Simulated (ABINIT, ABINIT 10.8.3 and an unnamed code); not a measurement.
## ScHO2 (R-3m): one GW calculation in two programs

At matched settings, how closely do two programs agree for ScHO2 (R-3m)?

Main program and level: ABINIT 10.8.3 and the unnamed code; PBEsol and many-body steps on it, plane waves.

**1. Starting point**

The structure is trigonal, space group R-3m (No. 166). Conventional cell: a = 3.233 Å, b = 3.233 Å, c = 13.593 Å, α = 90.00°, β = 90.00°, γ = 120.00°. Nearest to Sc lie 6 O at 2.14 Å. Nearest to H lie 2 O at 1.22 Å. O has 1 H at 1.22 Å and 3 Sc at 2.14 Å nearest. Farther neighbours and most contacts between anions are not listed.

The cell and positions are those that the Materials Project relaxed with its own functionals (PBE, PBE+U or r2SCAN), kept fixed.

**2. Empty states on the mesh, 4×4×4 mesh, 142 bands**

This step: ABINIT 10.8.3; DFT, PBEsol, plane waves, norm-conserving pseudopotentials.

The sums over transitions need many empty states on a uniform mesh; this step solves for them.

run.abi

```
acell 3*1.0 Angstrom
rprim 
  1.616589043500 0.933338119408 4.530924155205
  -1.616589043500 0.933338119408 4.530924155205
  0.000000000000 -1.866676238893 4.530924155189
ntypat 3
znucl 21 1 8
natom 4
typat 1 2 3 3
xred 
  0.000000000000 0.000000000000 0.000000000000
  0.500000000000 0.500000000000 0.500000000000
  0.589701000000 0.589701000000 0.589701000000
  0.410299000000 0.410299000000 0.410299000000
pp_dirpath "pseudos"
pseudos "Sc.upf, H.upf, O.upf"
ecut 36
ngkpt 4 4 4
nshiftk 1
shiftk 0 0 0
kptopt 1
chksymbreak 0
irdden 1
istwfk *1
nband 142
prtvol 0
optdriver 6
gwr_task "HDIAGO"
paral_kgb 0
occopt 1
indata_prefix "in"
outdata_prefix "out"
tmpdata_prefix "tmp"
```

Started as:

```bash
$ OMP_NUM_THREADS=1 mpirun -n 4 abinit run.abi > log
```

The program printed:

```text
.Version 10.8.3 of ABINIT. v10.8.2 released Aug 2026.

 Symmetries : space group R-3 m (#166); Bravais hR (rhombohedral)
[... echo of the input left out ...]
== DATASET  1 ==================================================================
-   mpi_nproc: 4, omp_nthreads: 1 (-1 if OMP is not activated)

--- !DatasetInfo
iteration_state: {dtset: 1, }
dimensions: {natom: 4, nkpt: 13, mband: 142, nsppol: 1, nspinor: 1, nspden: 1, mpw: 2864, }
cutoff_energies: {ecut:  36.0, pawecutdg:  -1.0, }
[...]
Indirect band gap semiconductor
 Fundamental gap:     4.075 (eV)
   VBM:     3.067 (eV) at k: [ 5.0000E-01,  5.0000E-01,  5.0000E-01]
   CBM:     7.142 (eV) at k: [ 5.0000E-01,  5.0000E-01,  0.0000E+00]
 Direct gap:         4.632 (eV) at k: [ 2.5000E-01,  2.5000E-01,  0.0000E+00]

== END DATASET(S) ==============================================================
================================================================================

 -outvars: echo values of variables after computation  --------
           etotal      0.0000000000E+00
            nband         142
             nkpt          13
          spgroup         166
 [... the other variables as echoed above ...]

 Calculation completed.
```

Elapsed: 2.2 min, on 4 MPI ranks of Arm Neoverse N1, shared host; peak memory 2 GiB; 8.6 min of CPU time.

This step gave:

| Item | Value |
| --- | --- |
| gap | 4.075 eV |
| k of the valence top | 0.5, 0.5, 0.5 |
| k of the conduction bottom | 0.5, 0.5, 0 |
| least direct gap | 4.632 eV |
| k points computed | 13 |
| lowest point of the top converged band, above the valence top | 109.4652 eV |

On this mesh the gap is 4.075 eV.

The density comes from a self-consistent run that is not shown.

**3. Screening, 4×4×4 mesh, 61 bands, screening to 141.5 eV**

The RPA dielectric matrix is built and inverted for each q.

This step: RPA screening on PBEsol, plane waves, norm-conserving pseudopotentials.

run.abi: that of step 2 with these lines changed.

```diff
@@ -22,10 +22,11 @@
 chksymbreak 0
-irdden 1
 istwfk *1
-nband 142
-prtvol 0
-optdriver 6
-gwr_task "HDIAGO"
-paral_kgb 0
 occopt 1
+irdwfk 1
+optdriver 3
+nband 61
+ecuteps 5.2
+inclvkb 2
+awtr 1
+symchi 1
 indata_prefix "in"
```

The program printed:

```text
.Version 10.8.3 of ABINIT. v10.8.2 released Aug 2026.

 Symmetries : space group R-3 m (#166); Bravais hR (rhombohedral)
[... echo of the input left out ...]
== DATASET  1 ==================================================================
-   mpi_nproc: 4, omp_nthreads: 1 (-1 if OMP is not activated)

--- !DatasetInfo
iteration_state: {dtset: 1, }
dimensions: {natom: 4, nkpt: 13, mband: 61, nsppol: 1, nspinor: 1, nspden: 1, mpw: 2864, }
cutoff_energies: {ecut:  36.0, pawecutdg:  -1.0, }
electrons: {nelect:   2.40000000E+01, charge:   0.00000000E+00, occopt:   1.00000000E+00, tsmear:   1.00000000E-02, }

 SCREENING: Calculation of the susceptibility and dielectric matrices

 Based on a program developped by R.W. Godby, V. Olevano, G. Onida, and L. Reining.
 Incorporated in ABINIT by V. Olevano, G.-M. Rignanese, and M. Torrent.
.Using double precision arithmetic ; gwpc =  8

[... cell and pseudopotentials left out ...]
--------------------------------------------------------------------------------

 ==== K-mesh for the wavefunctions ====
 Number of points in the irreducible wedge :    13
[... list of points left out ...]
 Together with 12 symmetry operations and time-reversal symmetry
 yields    64 points in the full Brillouin Zone.

 ==== Q-mesh for the screening function ====
 Number of points in the irreducible wedge :    13
[... list of points left out ...]
 Together with 12 symmetry operations and time-reversal symmetry
 yields    64 points in the full Brillouin Zone.

 setmesh: FFT mesh size selected  =    36x   36x   36
          total number of points  =        46656

 vcoul_init : cutoff-mode = AUXILIARY_FUNCTION
 q-points for optical limit:   1
     1)      0.000010    0.000020    0.000030

- screening: taking advantage of time-reversal symmetry
- Maximum band index for partially occupied states nbvw = 12
- Remaining bands to be divided among processors   nbcw = 49
- Number of bands treated by each node ~12

 Number of electrons calculated from density =   24.0000; Expected =   24.0000
 average of density, n =  0.086704
 r_s =    1.4016
 omega_plasma =   28.4037 [eV]

 calculating chi0 at frequencies [eV] :
  1    0.000000E+00    0.000000E+00
  2    0.000000E+00    2.840368E+01

--------------------------------------------------------------------------------
  q-point number  1        q = ( 0.000000, 0.000000, 0.000000) [r.l.u.]
--------------------------------------------------------------------------------
[... chi0 elements left out ...]
 For q-point:  0.000010 0.000020 0.000030
  dielectric constant =   3.9213
  dielectric constant without local fields =   4.2708

  Average fulfillment of the sum rule on Im[epsilon] for q-point    1 :     52.86  [%]
[... wings left out ...]
  q-point number  2        q = ( 0.250000, 0.000000, 0.000000) [r.l.u.]
--------------------------------------------------------------------------------
[... chi0 elements left out ...]
  Average fulfillment of the sum rule on Im[epsilon] for q-point    2 :     64.78  [%]

 [... 11 further q-points ...]
```

The job ended after 1.7 min (4 MPI ranks; peak memory 1.3 GiB; 6.8 min of CPU time).

This step gave:

| Property | Result |
| --- | --- |
| ε∞ with local fields, on this mesh, along the program's q direction | 3.921 |
| the same without local fields | 4.271 |
| plasma frequency | 28.40 eV |
| plane waves in the screening matrix | 159 |

Local fields lower ε∞ by 8 %.

**4. ABINIT, norm-conserving, Godby-Needs plasmon pole**

The self-energy is evaluated for the states that the input lists, and the levels follow from it, in one-shot runs by the linearised quasiparticle equation.

This step: G0W0 on PBEsol, plane waves, norm-conserving pseudopotentials.

run.abi: that of step 3 with these lines changed.

```diff
@@ -25,8 +25,21 @@
 irdwfk 1
-optdriver 3
+optdriver 4
 nband 61
+gwcalctyp 0
+ecutsigx 36
+symsigma 1
+nkptgw 4
+kptgw 
+  0.5000000000 0.5000000000 0.5000000000
+  0.5000000000 0.5000000000 0.0000000000
+  0.2500000000 0.2500000000 0.0000000000
+  0.0000000000 0.0000000000 0.0000000000
+bdgw 
+  11 14
+  11 14
+  11 14
+  10 15
 ecuteps 5.2
-inclvkb 2
-awtr 1
-symchi 1
+irdscr 1
+ppmodel 1
 indata_prefix "in"
```

The program printed:

```text
.Version 10.8.3 of ABINIT. v10.8.2 released Aug 2026.

 Symmetries : space group R-3 m (#166); Bravais hR (rhombohedral)
[... echo of the input left out ...]
== DATASET  1 ==================================================================
-   mpi_nproc: 4, omp_nthreads: 1 (-1 if OMP is not activated)

--- !DatasetInfo
iteration_state: {dtset: 1, }
dimensions: {natom: 4, nkpt: 13, mband: 61, nsppol: 1, nspinor: 1, nspden: 1, mpw: 2864, }
cutoff_energies: {ecut:  36.0, pawecutdg:  -1.0, }
electrons: {nelect:   2.40000000E+01, charge:   0.00000000E+00, occopt:   1.00000000E+00, tsmear:   1.00000000E-02, }

 SIGMA: Calculation of the GW corrections

 Based on a program developped by R.W. Godby, V. Olevano, G. Onida, and L. Reining.
 Incorporated in ABINIT by V. Olevano, G.-M. Rignanese, and M. Torrent.
.Using double precision arithmetic ; gwpc =  8

[... cell and pseudopotentials left out ...]
--------------------------------------------------------------------------------

 ==== K-mesh for the wavefunctions ====
 Number of points in the irreducible wedge :    13
[... list of points left out ...]
 Together with 12 symmetry operations and time-reversal symmetry
 yields    64 points in the full Brillouin Zone.

 ==== Q-mesh for screening function ====
 Number of points in the irreducible wedge :    13
[... list of points left out ...]
 Together with 12 symmetry operations and time-reversal symmetry
 yields    64 points in the full Brillouin Zone.

 vcoul_init : cutoff-mode = AUXILIARY_FUNCTION
 q-points for optical limit:   1
     1)      0.000010    0.000020    0.000030
 setmesh: FFT mesh size selected  =    50x   50x   50
          total number of points  =       125000

 Number of electrons calculated from density =   24.0000; Expected =   24.0000
 average of density, n =  0.086704
 r_s =    1.4016
 omega_plasma =   28.4037 [eV]

 === KS Band Gaps ===
  >>>> For spin  1
   Minimum direct gap =   4.6318 [eV], located at k-point      :   0.2500  0.2500  0.0000
   Fundamental gap    =   4.0754 [eV], Top of valence bands at :   0.5000  0.5000  0.5000
                                       Bottom of conduction at :   0.5000  0.5000  0.0000
 SIGMA fundamental parameters:
 PLASMON POLE MODEL  1
 number of plane-waves for SigmaX                 2831
 number of plane-waves for SigmaC and W            159
 number of plane-waves for wavefunctions          2831
 number of bands                                    61
 number of independent spin polarizations            1
 number of spinorial components                      1
 number of k-points in IBZ                          13
 number of q-points in IBZ                          13
 number of symmetry operations                      12
 number of k-points in BZ                           64
 number of q-points in BZ                           64
 number of frequencies for dSigma/dE                 9
 frequency step for dSigma/dE [eV]                0.25
 number of omega for Sigma on real axis              0
 max omega for Sigma on real axis  [eV]           0.00
 zcut for avoiding poles [eV]                     0.10

 EPSILON^-1 parameters (SCR file):
 dimension of the eps^-1 matrix on file            159
 dimension of the eps^-1 matrix used               159
 number of plane-waves for wavefunctions          2831
 number of bands                                    61
 number of q-points in IBZ                          13
 number of frequencies                               2
 number of real frequencies                          1
 number of imag frequencies                          1

 matrix elements of self-energy operator (all in [eV])

 Perturbative Calculation

--- !SelfEnergy_ee
iteration_state: {dtset: 1, }
kpoint     : [   0.500,    0.500,    0.500, ]
spin       : 1
KS_gap     :    4.934
QP_gap     :    7.936
Delta_QP_KS:    3.002
data: !SigmaeeData |
     Band     E0 <VxcDFT>   SigX SigC(E0)      Z dSigC/dE  Sig(E)    E-E0       E
       11   3.067 -19.951 -25.357   4.744   0.787  -0.271 -20.472  -0.521   2.546
       12   3.067 -19.951 -25.357   4.744   0.787  -0.271 -20.472  -0.521   2.546
       13   8.001 -17.845  -9.591  -5.174   0.805  -0.242 -15.364   2.481  10.481
       14   8.001 -17.845  -9.591  -5.174   0.805  -0.242 -15.364   2.481  10.481

--- !SelfEnergy_ee
iteration_state: {dtset: 1, }
kpoint     : [   0.500,    0.500,    0.000, ]
spin       : 1
KS_gap     :    4.687
QP_gap     :    7.319
Delta_QP_KS:    2.632
data: !SigmaeeData |
     Band     E0 <VxcDFT>   SigX SigC(E0)      Z dSigC/dE  Sig(E)    E-E0       E
       11   1.905 -18.813 -24.581   4.821   0.786  -0.272 -19.557  -0.744   1.162
       12   2.455 -19.523 -24.644   4.432   0.791  -0.264 -20.068  -0.546   1.909
[...]
--- !SelfEnergy_ee
iteration_state: {dtset: 1, }
kpoint     : [   0.250,    0.250,    0.000, ]
spin       : 1
KS_gap     :    4.632
QP_gap     :    7.267
Delta_QP_KS:    2.636
data: !SigmaeeData |
     Band     E0 <VxcDFT>   SigX SigC(E0)      Z dSigC/dE  Sig(E)    E-E0       E
[...]
--- !SelfEnergy_ee
iteration_state: {dtset: 1, }
kpoint     : [   0.000,    0.000,    0.000, ]
spin       : 1
KS_gap     :    4.782
QP_gap     :    7.160
Delta_QP_KS:    2.377
data: !SigmaeeData |
     Band     E0 <VxcDFT>   SigX SigC(E0)      Z dSigC/dE  Sig(E)    E-E0       E
[...]
13   7.804 -15.155  -8.027  -4.740   0.818  -0.222 -13.201   1.954   9.758
       14   7.972 -17.763  -9.560  -5.145   0.806  -0.240 -15.298   2.465  10.437
       15   7.972 -17.763  -9.560  -5.145   0.806  -0.240 -15.298   2.465  10.437

== END DATASET(S) ==============================================================
================================================================================

 -outvars: echo values of variables after computation  --------
           etotal      0.0000000000E+00
            nband          61
             nkpt          13
          spgroup         166
 [... the other variables as echoed above ...]

 Calculation completed.
```

Run time: 27 s. Hardware: 4 MPI ranks; peak memory 1.1 GiB; 1.8 min of CPU time.

Numbers from this step:

* G0W0 gap on the mesh: 6.629 eV
* starting gap on the mesh: 4.075 eV
* k of the valence top: 0, 0, 0
* k of the conduction bottom: 0.5, 0.5, 0
* Z at the valence top: 0.793
* Z at the conduction bottom: 0.817
* least direct G0W0 gap on the computed points: 7.159 eV

The gap on the mesh goes from 4.08 eV to 6.63 eV, a correction of +2.55 eV.

**5. Screening, 4×4×4 mesh, 61 bands, screening to 141.5 eV**

This step: RPA screening on PBEsol, plane waves, norm-conserving pseudopotentials.

run.abi: that of step 4 with these lines changed.

```diff
@@ -25,21 +25,14 @@
 irdwfk 1
-optdriver 4
+optdriver 3
 nband 61
-gwcalctyp 0
-ecutsigx 36
-symsigma 1
-nkptgw 4
-kptgw 
-  0.5000000000 0.5000000000 0.5000000000
-  0.5000000000 0.5000000000 0.0000000000
-  0.2500000000 0.2500000000 0.0000000000
-  0.0000000000 0.0000000000 0.0000000000
-bdgw 
-  11 14
-  11 14
-  11 14
-  10 15
 ecuteps 5.2
-irdscr 1
-ppmodel 1
+inclvkb 2
+awtr 1
+symchi 1
+gwcalctyp 2
+nfreqre 16
+freqremax 40 eV
+nfreqim 8
+spmeth 1
+nomegasf 120
 indata_prefix "in"
```

The program printed:

```text
.Version 10.8.3 of ABINIT. v10.8.2 released Aug 2026.

 Symmetries : space group R-3 m (#166); Bravais hR (rhombohedral)
[... echo of the input left out ...]
== DATASET  1 ==================================================================
-   mpi_nproc: 4, omp_nthreads: 1 (-1 if OMP is not activated)

--- !DatasetInfo
iteration_state: {dtset: 1, }
dimensions: {natom: 4, nkpt: 13, mband: 61, nsppol: 1, nspinor: 1, nspden: 1, mpw: 2864, }
cutoff_energies: {ecut:  36.0, pawecutdg:  -1.0, }
electrons: {nelect:   2.40000000E+01, charge:   0.00000000E+00, occopt:   1.00000000E+00, tsmear:   1.00000000E-02, }

 SCREENING: Calculation of the susceptibility and dielectric matrices

 Based on a program developped by R.W. Godby, V. Olevano, G. Onida, and L. Reining.
 Incorporated in ABINIT by V. Olevano, G.-M. Rignanese, and M. Torrent.
.Using double precision arithmetic ; gwpc =  8

[... cell and pseudopotentials left out ...]
--------------------------------------------------------------------------------

 ==== K-mesh for the wavefunctions ====
 Number of points in the irreducible wedge :    13
[... list of points left out ...]
 Together with 12 symmetry operations and time-reversal symmetry
 yields    64 points in the full Brillouin Zone.

 ==== Q-mesh for the screening function ====
 Number of points in the irreducible wedge :    13
[... list of points left out ...]
 Together with 12 symmetry operations and time-reversal symmetry
 yields    64 points in the full Brillouin Zone.

 setmesh: FFT mesh size selected  =    36x   36x   36
          total number of points  =        46656

 vcoul_init : cutoff-mode = AUXILIARY_FUNCTION
 q-points for optical limit:   1
     1)      0.000010    0.000020    0.000030

- screening: taking advantage of time-reversal symmetry
- Maximum band index for partially occupied states nbvw = 12
- Remaining bands to be divided among processors   nbcw = 49
- Number of bands treated by each node ~12

 Number of electrons calculated from density =   24.0000; Expected =   24.0000
 average of density, n =  0.086704
 r_s =    1.4016
 omega_plasma =   28.4037 [eV]

 calculating chi0 at frequencies [eV] :
  1    0.000000E+00    0.000000E+00
  2    2.666667E+00    0.000000E+00
  3    5.333333E+00    0.000000E+00
[...]
23    0.000000E+00    7.233922E+01
 24    0.000000E+00    1.018544E+02

--------------------------------------------------------------------------------
  q-point number  1        q = ( 0.000000, 0.000000, 0.000000) [r.l.u.]
--------------------------------------------------------------------------------
[... chi0 elements left out ...]
  [... further frequencies ...]

 No. of calculated frequencies >  15, stop printing
 For q-point:  0.000010 0.000020 0.000030
  dielectric constant =   3.9379
  dielectric constant without local fields =   4.2898

  Average fulfillment of the sum rule on Im[epsilon] for q-point    1 :     52.86  [%]
[... wings left out ...]
  q-point number  2        q = ( 0.250000, 0.000000, 0.000000) [r.l.u.]
--------------------------------------------------------------------------------
[... chi0 elements left out ...]
  [... further frequencies ...]

 No. of calculated frequencies >  15, stop printing
  Average fulfillment of the sum rule on Im[epsilon] for q-point    2 :     64.78  [%]

 [... 11 further q-points ...]
```

The job ended after 2 min (4 MPI ranks; peak memory 1.5 GiB).

This step gave:

```
ε∞ with local fields, on this mesh, along the program's q direction : 3.938
the same without local fields                                       : 4.290
plasma frequency                                                    : 28.40 eV
plane waves in the screening matrix                                 : 159
```

(Part 1 of 3 ends here.)

[Paths, hosts, dates, memory and timing lines, banners, echoed tables and standing remarks are left out of the program output.]

[Logs are printed without paths, hosts, clocks, repeated set-up lines and the standing remarks that a program may print on its own settings, such as how far it seeks lower states.]

[Runs of the session that timed out or met a known fault of the program may be left out.]

[Hosts, paths, dates, database ids (printed as entryN), source tags and the programs' standing remarks are cut or masked in the printed files.]

[G0W0 gaps are taken among the corrected bands and points alone; a level outside them can change the order at an edge.]

[Where the unnamed code stands beside ABINIT at settings called matched, ABINIT's density can come from a denser mesh and the files from another edition; pairs whose starting gaps differed by over 0.03 eV were left out, so agreement reads better than it is.]
